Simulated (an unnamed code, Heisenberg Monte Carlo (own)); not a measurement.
# From J_ij to an ordering temperature, by hand: NiO

Task: from a short table of exchange couplings for NiO, derive the molecular field and what follows from it.

Main program and level: unnamed code; PBEsol with U = 6 eV on Ni d; plane-wave spin-polarised DFT, collinear, PAW, exchange couplings from one run's states; PAW set soft_1.

The experiments to compare with:

“Observation and resonant x-ray optical interpretation of multi-atom resonant photoemission effects in O 1s emission from NiO” (2006, arxiv:cond-mat/0609101) quotes from earlier work for NiO, rock salt (literature value for NiO): ordering temperature (Neel temperature) 524 K [Literature value cited from another work, not measured on this sample.].

In doubt: couplings from runs with rigid moments are approximate, which bears on exchange couplings and what follows from them.

### 1. Starting point

It takes space group Fm-3m (No. 225, cubic). The conventional cell has a = 4.172 Å, b = 4.172 Å, c = 4.172 Å, α = 90.00°, β = 90.00°, γ = 90.00°. Ni has 6 O at 2.09 Å nearest. Nearest to O lie 6 Ni at 2.09 Å. Farther neighbours and most contacts between anions are not listed.

### 2. The couplings

Input file input.yaml:

```yaml
crystal:
  lattice:
    - [0.0, 2.0859016414, 2.0859016414]
    - [2.0859016414, 0.0, 2.0859016414]
    - [4.1718032828, 4.1718032828, 0.0]
  atoms:
    - { symbol: Ni, position: [0.0, 0.0, 0.0], spin: 1.6 }
    - { symbol: Ni, position: [0.0, 0.0, 0.5], spin: -1.6 }
    - { symbol: O, position: [0.5, 0.5, 0.25] }
    - { symbol: O, position: [0.5, 0.5, 0.75] }
magnetization:
  spin_polarized: true
kpoints:
  mp_grid: { grid: [12, 12, 6] }
  band_path:
    path:
      - [0.0, 0.0, 0.0]
      - [0.0, 0.0, -0.5]
      - [0.3125, 0.625, 0.125]
      - [0.3125, 0.6875, 0.5]
      - [0.5, 0.5, 0.5]
      - [0.0, 0.0, 0.0]
      - [0.34375, 0.6875, 0.6875]
    npoints: 11
hamiltonian:
  xc: pbesol
  hubbard:
    sites: [{ species: Ni, l: d, u_eff: 6.0, starting_ns: occupation_matrices }]
    projectors: ortho-atomic
  pseudopotentials: { kind: paw, paw: { folder: soft_1 }, xc_functional: pbe }
scf:
  occupations: { method: fermi_dirac, width: 0.05 }
  lower_state_search: "off"
output:
  write_bands: true
  eigenstates:
    nscf_kmesh: { grid: [12, 12, 6] }
    top_band: c48
    exchange_couplings: { magnetic: [{ species: Ni }] }
checkpoint:
  read: ground.run
```

Started as:

```sh
dft run input.yaml --threads 4 --pin off --max-ram 8192MiB --backend cpu --events-out ev --progress --plain --runs-dir out
```

Numbers of over 12 decimals in the logs are rounded to 6 here.

Output:

```text
[...]
k-point 1 ↑: bands = [... 20 lower, 11.4831, 11.4831, 12.3305, 12.3305, 16.4140, 16.6651, 16.6651, 19.7113, ... 3 higher]
  k-point 2 ↑: bands = [... 20 lower, 11.2547, 11.2547, 12.7029, 12.7029, 16.5444, 16.5444, 17.5349, 19.4401, ... 3 higher]
  k-point 97 ↓: bands = [... 20 lower, 10.7634, 10.9463, 11.6456, 11.9410, 16.4938, 16.6508, 22.9579, 23.1364, ... 3 higher]
Occupation matrices written to <dir>
[key lines of the parts left out:]
SCF converged after 18 iterations
Magnetization: 0.0000 μB (24.0000 up, 24.0000 down)
Free energy (F): -12726.523969 eV
Fermi energy:    14.361942 eV
```

Elapsed: 3.4 min, on 4 threads of Intel Xeon Platinum 8488C (Sapphire Rapids), shared host; peak memory 1.4 GiB.

This run about the antiferromagnetic state, at constrained moments, gave the couplings below. The convention is E = −Σ J_ij e_i·e_j over ordered pairs of unit vectors, so every pair counts twice and J > 0 favours parallel moments. The Ni atoms that carry the moments see the same couplings, so one of them stands for all; s is +1 for neighbours whose moment is parallel in this state and −1 for opposed ones.

| distance (Å) | neighbours z | s | J (meV) |
| --- | --- | --- | --- |
| 2.95 | 6 | +1 | 0.715 |
| 2.95 | 6 | -1 | 0.576 |
| 4.17 | 6 | -1 | -9.4 |
| 5.11 | 12 | +1 | 0.0119 |
| 5.11 | 12 | -1 | 0.0141 |
| 5.90 | 12 | +1 | -0.253 |
| 6.60 | 12 | +1 | -0.0211 |
| 6.60 | 12 | -1 | -0.0139 |

Shells beyond 6.60 Å are left out: from this cut on the running sum stays, over the next shells, within 2.5 % of the sum out to 8.8 Å, so closeness to the program's value is partly built in; the exercise shows the formula.

### 3. Mean-field temperature

Replace the neighbours of one spin by their thermal mean, ⟨e_j⟩ = s_j m ẑ. Since each pair enters the energy twice, the spin feels E = −h e_z with h = 2 J₀ m and J₀ = Σ z s J. A classical unit vector in this field has m = L(h/k_BT), and the Langevin function starts as L(x) ≈ x/3. A solution with m ≠ 0 first appears where 2 J₀/(3 k_BT) = 1.

| distance (Å) | z × s × J | term (meV) | running J₀ (meV) | 2 J₀/3k_B (K) |
| --- | --- | --- | --- | --- |
| 2.95 | 6 × (+1) × (0.715) | 4.29 | 4.29 | 33.2 |
| 2.95 | 6 × (-1) × (0.576) | -3.46 | 0.834 | 6.45 |
| 4.17 | 6 × (-1) × (-9.4) | 56.4 | 57.2 | 443 |
| 5.11 | 12 × (+1) × (0.0119) | 0.143 | 57.4 | 444 |
| 5.11 | 12 × (-1) × (0.0141) | -0.169 | 57.2 | 443 |
| 5.90 | 12 × (+1) × (-0.253) | -3.04 | 54.2 | 419 |
| 6.60 | 12 × (+1) × (-0.0211) | -0.253 | 53.9 | 417 |
| 6.60 | 12 × (-1) × (-0.0139) | 0.167 | 54.1 | 418 |

With k_B = 0.08617 meV/K: T = 2 × 54.09 / (3 × 0.08617) = 418 K. The program, summing all shells, gives 428 K.

### 4. Energies of other orders

The energy of a collinear order is −Σ z s J a spin, with the signs s of that order. Summed by program over every pair out to 8.8 Å, against the free energies of self-consistent runs at a smearing of 0.05 eV (meV a magnetic atom, above «antiferro q=(0,0,1/2) +−»; q in fractions of the reciprocal vectors of the smallest cell):

| typed order | from the couplings | self-consistent | largest moment (μB) |
| --- | --- | --- | --- |
| ferro + | 106 | 118 | 1.70 |
| antiferro q=(0,1/2,1/2) +− | 116 | 132 | 1.71 |

### 5. Outcome

```yaml
j0_from_the_table: 54.1 meV
mean_field_temperature_by_hand: 418 K
mean_field_temperature_of_the_program: 428 K
```

What this shows: The table gives J₀ = 54.1 meV and a mean-field temperature of 418 K, 2.3 % from the program's value. Summed by distance, the neighbours at 4.17 Å support the order most, with 56.4 meV. The negative terms, 4 of 8, work against the order and lower J₀ by 6.91 meV together. The couplings miss the energies of the other orders by up to 12 %; leaving out the last 1 Å of pairs moves the sums by up to 0.167 meV. Fluctuations lower the estimate: 292 K by Monte Carlo (own code), smoothed heat-capacity peak, against 428 K in mean field. Possible causes of the miss against experiment: the U used is a customary value (see the range over U); classical spins order lower than quantum ones.

Caveats: The temperatures are classical; the common factor (S+1)/S = 2 would raise each of them, so which level comes nearest to experiment can rest on a cancellation. On simple test lattices, Monte Carlo cells of this size put the heat-capacity peak about 5 % under the transition. In sibling runs with other settings (the kind of rotation, the Hubbard U and strain; 1 of 12 at rigid moments) the mean-field temperature, where this order stays the lowest by its couplings, runs from 262 to 816 K. This exercise is set only for crystals whose listed pairs give the program's mean-field value within 4 %, so that agreement is no test of the method. Temperatures are for classical spins of fixed length. The cell is a database entry; whether it is the phase that this substance takes at low temperature was not checked, so the results belong to this structure alone. The program's own search for lower states was off in the run that this rests on.

Comparison with the measured values:

| quantity | measured | mean field, by hand | Monte Carlo (own code), smoothed heat-capacity peak |
| --- | --- | --- | --- |
| ordering temperature (K) | 524 | 418 (-20.1 %) | 292 (-44.4 %) |

Measured values from arxiv:cond-mat/0609101 (2006).

**Verdict.** For the ordering temperature, of the levels listed nearest comes mean field, by hand (-20.1 %) and farthest Monte Carlo (own code), smoothed heat-capacity peak (-44.4 %). No cell relaxation is part of this session.

[Logs and program files are shortened in this print: banners, set-up blocks, solver, clock and traceback lines can be left out without a mark of their own.]

[Logs are printed without paths, hosts, clocks, repeated set-up lines and the standing remarks that a program may print on its own settings, such as how far it seeks lower states.]

[Hosts, paths, dates, database ids (printed as entryN), source tags and the programs' standing remarks are cut or masked in the printed files.]

[Where a cell is said to come from a database of computed structures, the database is the Materials Project.]
